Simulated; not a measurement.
# SnO2: deformation potentials from strained cells

Aim: how do the band edges of SnO2 move and split under small strains? The cell was relaxed beforehand at this level; its volume lies 5.1 % under that of the starting entry.

Method: DFT PBEsol, scalar-relativistic, plane waves, PAW; PAW set soft_1.

### 1. Starting point

The structure is orthorhombic, space group Pnma (No. 62). The conventional cell has a = 5.259 Å, b = 3.497 Å, c = 7.150 Å, α = 90.00°, β = 90.00°, γ = 90.00°. Nearest to Sn lie 7 O at 2.03 to 2.35 Å. Nearest to O lie 3 Sn at 2.09 to 2.10 Å. Nearest to O lie 4 Sn at 2.03 to 2.35 Å. Farther neighbours and most contacts between anions are not listed.

### 2. Tighter thresholds

The runs that follow take small differences, which need a base closer to rest than an ordinary relaxation gives.

input.yaml

```yaml
crystal:
  lattice:
    - [5.2590920324, 0.0, 0.0]
    - [0.0, 3.4970244938, 0.0]
    - [0.0, 0.0, 7.1495738919]
  atoms:
    - { symbol: Sn, position: [0.7641038344, 0.25, 0.4173976292] }
    - { symbol: Sn, position: [0.2358961656, 0.75, 0.5826023708] }
    - { symbol: Sn, position: [0.7358961656, 0.75, 0.9173976292] }
    - { symbol: Sn, position: [0.2641038344, 0.25, 0.0826023708] }
    - { symbol: O, position: [0.4739809246, 0.75, 0.1368051018] }
    - { symbol: O, position: [0.6208879148, 0.75, 0.6107090861] }
    - { symbol: O, position: [0.5260190754, 0.25, 0.8631948982] }
    - { symbol: O, position: [0.3791120852, 0.25, 0.3892909139] }
    - { symbol: O, position: [0.0260190754, 0.25, 0.6368051018] }
    - { symbol: O, position: [0.8791120852, 0.25, 0.1107090861] }
    - { symbol: O, position: [0.1208879148, 0.75, 0.8892909139] }
    - { symbol: O, position: [0.9739809246, 0.75, 0.3631948982] }
kpoints:
  mp_grid: { grid: [6, 8, 4] }
hamiltonian:
  xc: pbesol
  pseudopotentials: { kind: paw, paw: { folder: soft_1 }, xc_functional: pbe }
scf:
  occupations: { method: fixed }
output:
  forces: true
  stress: true
  eigenvalues: true
basis:
  ecutwfc: 600.0
relax:
  adjacent_minimum: "off"
  f_tol: 0.001
  max_steps: 60
  cell: { stress_tol: 0.01 }
```

The run is started by

```console
> dft run input.yaml --threads 4 --pin off --max-ram 16384MiB --backend cpu --events-out ev --progress --plain --runs-dir out
```

Numbers of over 12 decimals in the logs are rounded to 6 here.

The log of the run:

```text
Engine: dft, aarch64-unknown-linux-gnu
Pseudopotentials: kind: paw
Pseudopotential: Sn, paw, valence charge 14, recommended cutoff 420 eV (normal), soft_1/Sn.paw
Pseudopotential: O, paw, valence charge 6, recommended cutoff 420 eV (normal), soft_1/O.paw
Functional definition: PBEsol
  exchange = pbesol_x
  correlation = pbesol_c
Crystal: 12 atoms, lattice volume = 131.489 Å³
[...]
- { symbol: O, position: [0.474004, 0.75, 0.136802] }
    - { symbol: O, position: [0.620908, 0.75, 0.610688] }
    - { symbol: O, position: [0.525996, 0.250000, 0.863198] }
    - { symbol: O, position: [0.379092, 0.250000, 0.389312] }
    - { symbol: O, position: [0.025996, 0.250000, 0.636802] }
    - { symbol: O, position: [0.879092, 0.250000, 0.110688] }
    - { symbol: O, position: [0.120908, 0.75, 0.889312] }
    - { symbol: O, position: [0.974004, 0.75, 0.363198] }
[key lines of the parts left out:]
SCF converged after 8 iterations
Free energy (F): -28283.328618 eV
Fermi energy:    11.133187 eV
P = ⅓ Tr σ = -0.0009 GPa (-0.009 kbar)
```

It took 65 s on 4 threads of Arm Neoverse V1, shared host; peak memory 1 GiB.

Little changed from the start: no atom moved by 0.005 Å and no cell edge by 0.1 %.

This step gave:

```yaml
free_energy: -28283.3286 eV
pressure: -9.22e-4 GPa
energy_per_atom: -2356.9441 eV
volume_per_atom: 10.96 Å³/atom
vbm_k: 0, -0.5, 0
cbm_k: 0, 0, 0
gap_on_the_ground_state_mesh: 0.5413 eV
direct_gap_on_the_ground_state_mesh: 0.6447 eV
```

### 3. Curvature at the band edges

The curvature is taken from levels at small steps around each extremum, in 13 directions and at two step lengths.

input.yaml

```yaml
crystal:
  lattice:
    - [5.2589461386, 0.0, 0.0]
    - [0.0, 3.4969411201, 0.0]
    - [0.0, 0.0, 7.1503833642]
  atoms:
    - { symbol: Sn, position: [0.7641323277, 0.25, 0.4173733297] }
    - { symbol: Sn, position: [0.2358676723, 0.75, 0.5826266703] }
    - { symbol: Sn, position: [0.7358676723, 0.75, 0.9173733297] }
    - { symbol: Sn, position: [0.2641323277, 0.25, 0.0826266703] }
    - { symbol: O, position: [0.4740036974, 0.75, 0.1368020617] }
    - { symbol: O, position: [0.6209083368, 0.75, 0.6106878297] }
    - { symbol: O, position: [0.5259963026, 0.25, 0.8631979383] }
    - { symbol: O, position: [0.3790916632, 0.25, 0.3893121703] }
    - { symbol: O, position: [0.0259963026, 0.25, 0.6368020617] }
    - { symbol: O, position: [0.8790916632, 0.25, 0.1106878297] }
    - { symbol: O, position: [0.1209083368, 0.75, 0.8893121703] }
    - { symbol: O, position: [0.9740036974, 0.75, 0.3631979383] }
kpoints:
  mp_grid: { grid: [6, 8, 4] }
hamiltonian:
  xc: pbesol
  pseudopotentials: { kind: paw, paw: { folder: soft_1 }, xc_functional: pbe }
scf:
  occupations: { method: gaussian, width: 0.01 }
  n_extra_bands: 18
output:
  eigenvalues: true
  eigenstates:
    kpoints:
      - [0.0, 0.0, 0.0]
      - [0.006695898, 0.0, 0.0]
      - [0.0, 0.004452444, 0.0]
      - [0.0, 0.0, 0.009104151]
      - [0.004734715, 0.003148353, 0.0]
      - [0.004734715, -0.003148353, 0.0]
      - [0.004734715, 0.0, 0.006437607]
      - [0.004734715, 0.0, -0.006437607]
      [... 151 more points cut here ...]
basis:
  ecutwfc: 600.0
checkpoint:
  read: start.run
  write: ck
  compress: false
  write_wavefunctions: false
  write_every: 100000
```

The log of the run:

```text
Warning: checkpoint.read: basis.xc_grid differs: saved 2, current 1 (points along each axis for each point of the dense box; where the key is left out runs that use forces, runs that use the stress, dielectric runs by a finite field, finite-displacement phonons, runs of phonons.displacement_patterns under a GGA or a meta-GGA, phonons by method: dfpt, dielectric runs by the response, runs on support functions, runs on [...]
[...]
--- Band table (eV; the first three rows and the last of 60) ---
  k-point 0: bands = [... 48 lower, 10.2618, 10.3962, 10.5886, 11.0298, 11.6745, 14.8706, 15.0408, 15.3734, ... 14 higher]
  k-point 1: bands = [... 48 lower, 10.1742, 10.3441, 10.5189, 10.7120, 12.4892, 14.6601, 15.1054, 15.2052, ... 14 higher]
  k-point 2: bands = [... 48 lower, 10.2238, 10.2238, 10.4815, 10.4815, 13.7215, 13.7215, 15.1639, 15.1639, ... 14 higher]
  k-point 59: bands = [... 48 lower, 10.6187, 10.6187, 10.6187, 10.6187, 15.2424, 15.2424, 15.2424, 15.2424, ... 14 higher]
[key lines of the parts left out:]
SCF converged after 6 iterations
Free energy (F): -28283.328638 eV
Fermi energy:    11.403886 eV
```

The job ended after 52 s (4 threads; peak memory 1.4 GiB; 3.4 min of CPU time).

Numbers from this step:

```yaml
gap: 0.5413 eV
least_direct_gap_at_the_extrema: 0.6447 eV
```

Principal masses from central differences at 0.008 and 0.03 1/Å; none where several bands meet, where no mass tensor could be fitted or where the gap at the point is too small for a parabola. Band extrema:

```tsv
band	point	k1	k2	k3	valleys in the zone	degeneracy	E - E_VBM (eV)	direct gap there (eV)	m1 (m_e)	m2 (m_e)	m3 (m_e)	DOS mass of one valley (m_e)	conductivity mass (m_e)	non-parabolicity (1/eV)
conduction	Γ	0	0	0	1	1	0.5413	0.6447	0.138	0.144	0.153	0.145	0.145	-
valence	Y	0	-0.5	0	1	2	0	4.555	-	-	-	-	-	-
valence	(0,0.31,0.46)	0	0.3059	0.4595	4	1	-0.0418	3.643	1.07	2.63	8.83	2.92	2.1	-
```

The refined gap is 0.541 eV, within a few meV of the value on the ground-state mesh.

### 4. Strained cell: uniform, +0.5 %

Uniform scaling of the cell gives the volume potentials and the stiffness against it.

The cell differs from the one that the last finished run ended in (a 5.259 → 5.285 Å, b 3.497 → 3.514 Å, c 7.150 → 7.186 Å).

input.yaml: that of step 3 with these lines changed.

```diff
@@ -2,5 +2,5 @@
   lattice:
-    - [5.2589461386, 0.0, 0.0]
-    - [0.0, 3.4969411201, 0.0]
-    - [0.0, 0.0, 7.1503833642]
+    - [5.2852408693, 0.0, 0.0]
+    - [0.0, 3.5144258257, 0.0]
+    - [0.0, 0.0, 7.186135281]
   atoms:
@@ -25,23 +25,15 @@
   occupations: { method: gaussian, width: 0.01 }
-  n_extra_bands: 18
+  n_extra_bands: 12
 output:
+  forces: true
+  stress: true
   eigenvalues: true
-  eigenstates:
-    kpoints:
-      - [0.0, 0.0, 0.0]
-      - [0.006695898, 0.0, 0.0]
-      - [0.0, 0.004452444, 0.0]
-      - [0.0, 0.0, 0.009104151]
-      - [0.004734715, 0.003148353, 0.0]
-      - [0.004734715, -0.003148353, 0.0]
-      - [0.004734715, 0.0, 0.006437607]
-      - [0.004734715, 0.0, -0.006437607]
-      [... 151 more points cut here ...]
+  eigenstates: { kpoints: [[0.0, 0.0, 0.0], [0.0, 0.5, 0.0]] }
+  write_potential: true
+  volumetric_format: npy
 basis:
   ecutwfc: 600.0
-checkpoint:
-  read: start.run
-  write: ck
-  compress: false
-  write_wavefunctions: false
-  write_every: 100000
+relax:
+  adjacent_minimum: "off"
+  f_tol: 0.002
+  max_steps: 30
```

The log of the run:

```text
[...]
- { symbol: O, position: [0.471541, 0.750000, 0.134982] }
    - { symbol: O, position: [0.618849, 0.750000, 0.611902] }
    - { symbol: O, position: [0.528459, 0.250000, 0.865018] }
    - { symbol: O, position: [0.381151, 0.250000, 0.388098] }
    - { symbol: O, position: [0.028459, 0.250000, 0.634982] }
    - { symbol: O, position: [0.881151, 0.250000, 0.111902] }
    - { symbol: O, position: [0.118849, 0.750000, 0.888098] }
    - { symbol: O, position: [0.971541, 0.750000, 0.365018] }
[key lines of the parts left out:]
SCF converged after 6 iterations
Free energy (F): -28283.316891 eV
Fermi energy:    11.124383 eV
P = ⅓ Tr σ = -1.8646 GPa (-18.646 kbar)
```

Elapsed: 100 s, on 4 threads; peak memory 1 GiB; 6.5 min of CPU time.

The steps of the relaxation:

```tsv
step	energy less that of the first step (eV)	largest force component (eV/Å)
1	0.0000	0.1154
2	-0.0051	0.0449
3	-0.0064	0.0169
4	-0.0065	0.0168
5	-0.0066	0.0057
6	-0.0066	0.0007
```

Forces are held to the 8 operations that the run works with; a distortion that breaks them can't arise in this run.

The atoms that moved most (Å):

```tsv
atom	dx	dy	dz	length
O9	0.013	0.000	-0.013	0.018
O7	0.013	0.000	0.013	0.018
O5	-0.013	0.000	-0.013	0.018
O12	-0.013	0.000	0.013	0.018
O11	-0.011	0.000	-0.009	0.014
O6	-0.011	0.000	0.009	0.014
O10	0.011	0.000	0.009	0.014
O8	0.011	0.000	-0.009	0.014
```

Final coordinates:

```cif
data_structure
_symmetry_space_group_name_H-M 'P 1'
_symmetry_Int_Tables_number 1
_cell_length_a 5.2852
_cell_length_b 3.5144
_cell_length_c 7.1861
_cell_angle_alpha 90.000
_cell_angle_beta 90.000
_cell_angle_gamma 90.000
_cell_volume 133.48
loop_
_atom_site_label
_atom_site_type_symbol
_atom_site_fract_x
_atom_site_fract_y
_atom_site_fract_z
_atom_site_occupancy
Sn1 Sn 0.76441 0.25000 0.41844 1
Sn2 Sn 0.23559 0.75000 0.58156 1
Sn3 Sn 0.73559 0.75000 0.91844 1
Sn4 Sn 0.26441 0.25000 0.08156 1
O5 O 0.47154 0.75000 0.13498 1
O6 O 0.61885 0.75000 0.61190 1
O7 O 0.52846 0.25000 0.86502 1
O8 O 0.38115 0.25000 0.38810 1
O9 O 0.02846 0.25000 0.63498 1
O10 O 0.88115 0.25000 0.11190 1
O11 O 0.11885 0.75000 0.88810 1
O12 O 0.97154 0.75000 0.36502 1
```

From the run's Fermi level; bands 1 to 52 are filled. Levels at the listed points:

```tsv
k1	k2	k3	band 50 (eV)	band 51 (eV)	band 52 (eV)	band 53 (eV)	band 54 (eV)	band 55 (eV)
0	0	0	-0.9799	-0.7797	-0.3258	0.2428	3.453	3.653
0	0.5	0	-0.4614	-0.2429	-0.2429	4.201	4.201	4.478
```

The pressure is -1.86 GPa.

### 5. Strained cell: uniform, -0.5 %

The opposite sign, so that central differences cancel the even orders.

The cell differs from the one that the last finished run ended in (a 5.285 → 5.233 Å, b 3.514 → 3.479 Å, c 7.186 → 7.115 Å).

input.yaml: that of step 4 with these lines changed.

```diff
@@ -2,5 +2,5 @@
   lattice:
-    - [5.2852408693, 0.0, 0.0]
-    - [0.0, 3.5144258257, 0.0]
-    - [0.0, 0.0, 7.186135281]
+    - [5.2326514079, 0.0, 0.0]
+    - [0.0, 3.4794564145, 0.0]
+    - [0.0, 0.0, 7.1146314473]
   atoms:
```

The log of the run:

```text
[...]
Crystal: 12 atoms, lattice volume = 129.535 Å³
Basis set: ecut = 600 eV, 4289 PW (Γ), exchange–correlation on 90×60×120 points (8 copies of the dense FFT grid, shifted against one another)
Bands: 64, of which v1, the nominal top of the filled ones, is band 52 counted from 1 (51 counted from 0)
Symmetry: 8 space group operations
[...]
- { symbol: O, position: [0.476410, 0.750000, 0.138575] }
    - { symbol: O, position: [0.622879, 0.750000, 0.609479] }
    - { symbol: O, position: [0.523590, 0.250000, 0.861425] }
    - { symbol: O, position: [0.377121, 0.250000, 0.390521] }
    - { symbol: O, position: [0.023590, 0.250000, 0.638575] }
    - { symbol: O, position: [0.877121, 0.250000, 0.109479] }
    - { symbol: O, position: [0.122879, 0.750000, 0.890521] }
    - { symbol: O, position: [0.976410, 0.750000, 0.361425] }
[key lines of the parts left out:]
SCF converged after 6 iterations
Free energy (F): -28283.316370 eV
Fermi energy:    11.690184 eV
P = ⅓ Tr σ = 2.0343 GPa (20.343 kbar)
```

Wall time 95 s (4 threads); peak memory 0.99 GiB; 6.1 min of CPU time.

The steps of the relaxation:

```tsv
step	energy less that of the first step (eV)	largest force component (eV/Å)
1	0.0000	0.1225
2	-0.0052	0.0461
3	-0.0066	0.0182
4	-0.0067	0.0129
5	-0.0068	0.0048
6	-0.0068	0.0004
```

The run keeps the 8 symmetry operations that it works with, so distortions that break them were not tested.

The atoms that moved most (Å):

```tsv
atom	dx	dy	dz	length
O7	-0.013	0.000	-0.013	0.018
O12	0.013	0.000	-0.013	0.018
O5	0.013	0.000	0.013	0.018
O9	-0.013	0.000	0.013	0.018
O6	0.010	0.000	-0.009	0.013
O8	-0.010	0.000	0.009	0.013
O10	-0.010	0.000	-0.009	0.013
O11	0.010	0.000	0.009	0.013
```

Final coordinates:

```
Sn O
1.0
     5.23265    0.00000    0.00000
     0.00000    3.47946    0.00000
     0.00000    0.00000    7.11463
Sn O
4 8
Direct
  0.76387 0.25000 0.41625
  0.23613 0.75000 0.58375
  0.73613 0.75000 0.91625
  0.26387 0.25000 0.08375
  0.47641 0.75000 0.13858
  0.62288 0.75000 0.60948
  0.52359 0.25000 0.86142
  0.37712 0.25000 0.39052
  0.02359 0.25000 0.63858
  0.87712 0.25000 0.10948
  0.12288 0.75000 0.89052
  0.97641 0.75000 0.36142
```

From the run's Fermi level; bands 1 to 52 are filled. Levels at the listed points:

```tsv
k1	k2	k3	band 50 (eV)	band 51 (eV)	band 52 (eV)	band 53 (eV)	band 54 (eV)	band 55 (eV)
0	0	0	-1.036	-0.8549	-0.4268	0.3003	3.481	3.624
0	0.5	0	-0.5057	-0.3004	-0.3004	4.369	4.369	4.484
```

The pressure is 2.03 GPa.

First to last step the energy falls by 0.007 eV; the largest move, 0.018 Å, is that of O7 and 3 other atoms alike.

### 6. Strained cell: along x, +0.5 %

A stretch along x gives the potentials and stresses for that axis.

The cell differs from the one that the last finished run ended in (a 5.233 → 5.285 Å, b 3.479 → 3.497 Å, c 7.115 → 7.150 Å).

input.yaml: that of step 5 with these lines changed.

```diff
@@ -2,5 +2,5 @@
   lattice:
-    - [5.2326514079, 0.0, 0.0]
-    - [0.0, 3.4794564145, 0.0]
-    - [0.0, 0.0, 7.1146314473]
+    - [5.2852408693, 0.0, 0.0]
+    - [0.0, 3.4969411201, 0.0]
+    - [0.0, 0.0, 7.1503833642]
   atoms:
```

The log of the run:

```text
[...]
Crystal: 12 atoms, lattice volume = 132.155 Å³
Basis set: ecut = 600 eV, 4421 PW (Γ), exchange–correlation on 90×60×120 points (8 copies of the dense FFT grid, shifted against one another)
Bands: 64, of which v1, the nominal top of the filled ones, is band 52 counted from 1 (51 counted from 0)
Symmetry: 8 space group operations
[...]
- { symbol: O, position: [0.472818, 0.75, 0.136515] }
    - { symbol: O, position: [0.620446, 0.75, 0.610590] }
    - { symbol: O, position: [0.527182, 0.25, 0.863485] }
    - { symbol: O, position: [0.379554, 0.25, 0.389410] }
    - { symbol: O, position: [0.027182, 0.25, 0.636515] }
    - { symbol: O, position: [0.879554, 0.25, 0.110590] }
    - { symbol: O, position: [0.120446, 0.75, 0.889410] }
    - { symbol: O, position: [0.972818, 0.75, 0.363485] }
[key lines of the parts left out:]
SCF converged after 6 iterations
Free energy (F): -28283.325436 eV
Fermi energy:    11.302430 eV
P = ⅓ Tr σ = -0.8678 GPa (-8.678 kbar)
```

It took 96 s on 4 threads; peak memory 0.99 GiB; 6.2 min of CPU time.

The steps of the relaxation:

```tsv
step	energy less that of the first step (eV)	largest force component (eV/Å)
1	0.0000	0.0496
2	-0.0007	0.0218
3	-0.0010	0.0161
4	-0.0011	0.0105
5	-0.0011	0.0230
6	-0.0011	0.0013
```

Relaxation step 5 was tried and not accepted.

The run keeps the 8 symmetry operations that it works with, so distortions that break them were not tested.

Final coordinates:

```xyz
12
Lattice="5.2852 0.0000 0.0000 0.0000 3.4969 0.0000 0.0000 0.0000 7.1504" Properties=species:S:1:pos:R:3 pbc="T T T"
Sn    4.0362    0.8742    2.9928
Sn    1.2491    2.6227    4.1575
Sn    3.8917    2.6227    6.5680
Sn    1.3936    0.8742    0.5824
O     2.4990    2.6227    0.9761
O     3.2792    2.6227    4.3659
O     2.7863    0.8742    6.1743
O     2.0060    0.8742    2.7844
O     0.1437    0.8742    4.5513
O     4.6487    0.8742    0.7908
O     0.6366    2.6227    6.3596
O     5.1416    2.6227    2.5991
```

From the run's Fermi level; bands 1 to 52 are filled. Levels at the listed points:

```tsv
k1	k2	k3	band 50 (eV)	band 51 (eV)	band 52 (eV)	band 53 (eV)	band 54 (eV)	band 55 (eV)
0	0	0	-1.01	-0.7719	-0.3469	0.2509	3.464	3.655
0	0.5	0	-0.4594	-0.2511	-0.2511	4.26	4.26	4.461
```

First to last step the energy falls by 0.001 eV; the largest move, 0.009 Å, is that of Sn1 and 3 other atoms alike.

### 7. Strained cell: along x, -0.5 %

The same strain reversed: the difference of the two runs gives the linear term.

The cell differs from the one that the last finished run ended in (a 5.285 → 5.233 Å).

input.yaml: that of step 6 with these lines changed.

```diff
@@ -2,3 +2,3 @@
   lattice:
-    - [5.2852408693, 0.0, 0.0]
+    - [5.2326514079, 0.0, 0.0]
     - [0.0, 3.4969411201, 0.0]
```

The log of the run:

```text
[...]
Crystal: 12 atoms, lattice volume = 130.840 Å³
Basis set: ecut = 600 eV, 4333 PW (Γ), exchange–correlation on 90×60×120 points (8 copies of the dense FFT grid, shifted against one another)
Bands: 64, of which v1, the nominal top of the filled ones, is band 52 counted from 1 (51 counted from 0)
Symmetry: 8 space group operations
[...]
- { symbol: O, position: [0.475123, 0.75, 0.137084] }
    - { symbol: O, position: [0.621375, 0.75, 0.610783] }
    - { symbol: O, position: [0.524877, 0.25, 0.862916] }
    - { symbol: O, position: [0.378625, 0.25, 0.389217] }
    - { symbol: O, position: [0.024877, 0.25, 0.637084] }
    - { symbol: O, position: [0.878625, 0.25, 0.110783] }
    - { symbol: O, position: [0.121375, 0.75, 0.889217] }
    - { symbol: O, position: [0.975123, 0.75, 0.362916] }
[key lines of the parts left out:]
SCF converged after 6 iterations
Free energy (F): -28283.325344 eV
Fermi energy:    11.506578 eV
P = ⅓ Tr σ = 0.9094 GPa (9.094 kbar)
```

Wall time 96 s (4 threads); peak memory 0.99 GiB; 6.2 min of CPU time.

Step by step:

```tsv
step	energy less that of the first step (eV)	largest force component (eV/Å)
1	0.0000	0.0562
2	-0.0008	0.0227
3	-0.0010	0.0161
4	-0.0012	0.0141
5	-0.0011	0.0271
6	-0.0012	0.0019
```

Relaxation step 5 was tried and not accepted.

The run keeps the 8 symmetry operations that it works with, so distortions that break them were not tested.

The relaxed structure:

```xyz
12
Lattice="5.2327 0.0000 0.0000 0.0000 3.4969 0.0000 0.0000 0.0000 7.1504" Properties=species:S:1:pos:R:3 pbc="T T T"
Sn    4.0009    0.8742    2.9762
Sn    1.2317    2.6227    4.1741
Sn    3.8481    2.6227    6.5514
Sn    1.3846    0.8742    0.5990
O     2.4862    2.6227    0.9802
O     3.2514    2.6227    4.3673
O     2.7465    0.8742    6.1702
O     1.9812    0.8742    2.7830
O     0.1302    0.8742    4.5554
O     4.5975    0.8742    0.7921
O     0.6351    2.6227    6.3582
O     5.1025    2.6227    2.5950
```

From the run's Fermi level; bands 1 to 52 are filled. Levels at the listed points:

```tsv
k1	k2	k3	band 50 (eV)	band 51 (eV)	band 52 (eV)	band 53 (eV)	band 54 (eV)	band 55 (eV)
0	0	0	-1.006	-0.8588	-0.4015	0.2906	3.469	3.619
0	0.5	0	-0.5067	-0.2907	-0.2907	4.308	4.308	4.505
```

From the first step to the last the energy fell by 0.001 eV, and the largest move was 0.009 Å (Sn4 and 3 other atoms alike).

(Continued in part 2 of 2.)

[Launcher and loader lines and one remark on files are left out of these logs.]

[Logs are printed without paths, hosts, clocks, repeated set-up lines and the standing remarks that a program may print on its own settings, such as how far it seeks lower states.]

[Hosts, paths, dates, database ids (printed as entryN), source tags and the programs' standing remarks are cut or masked in the printed files.]
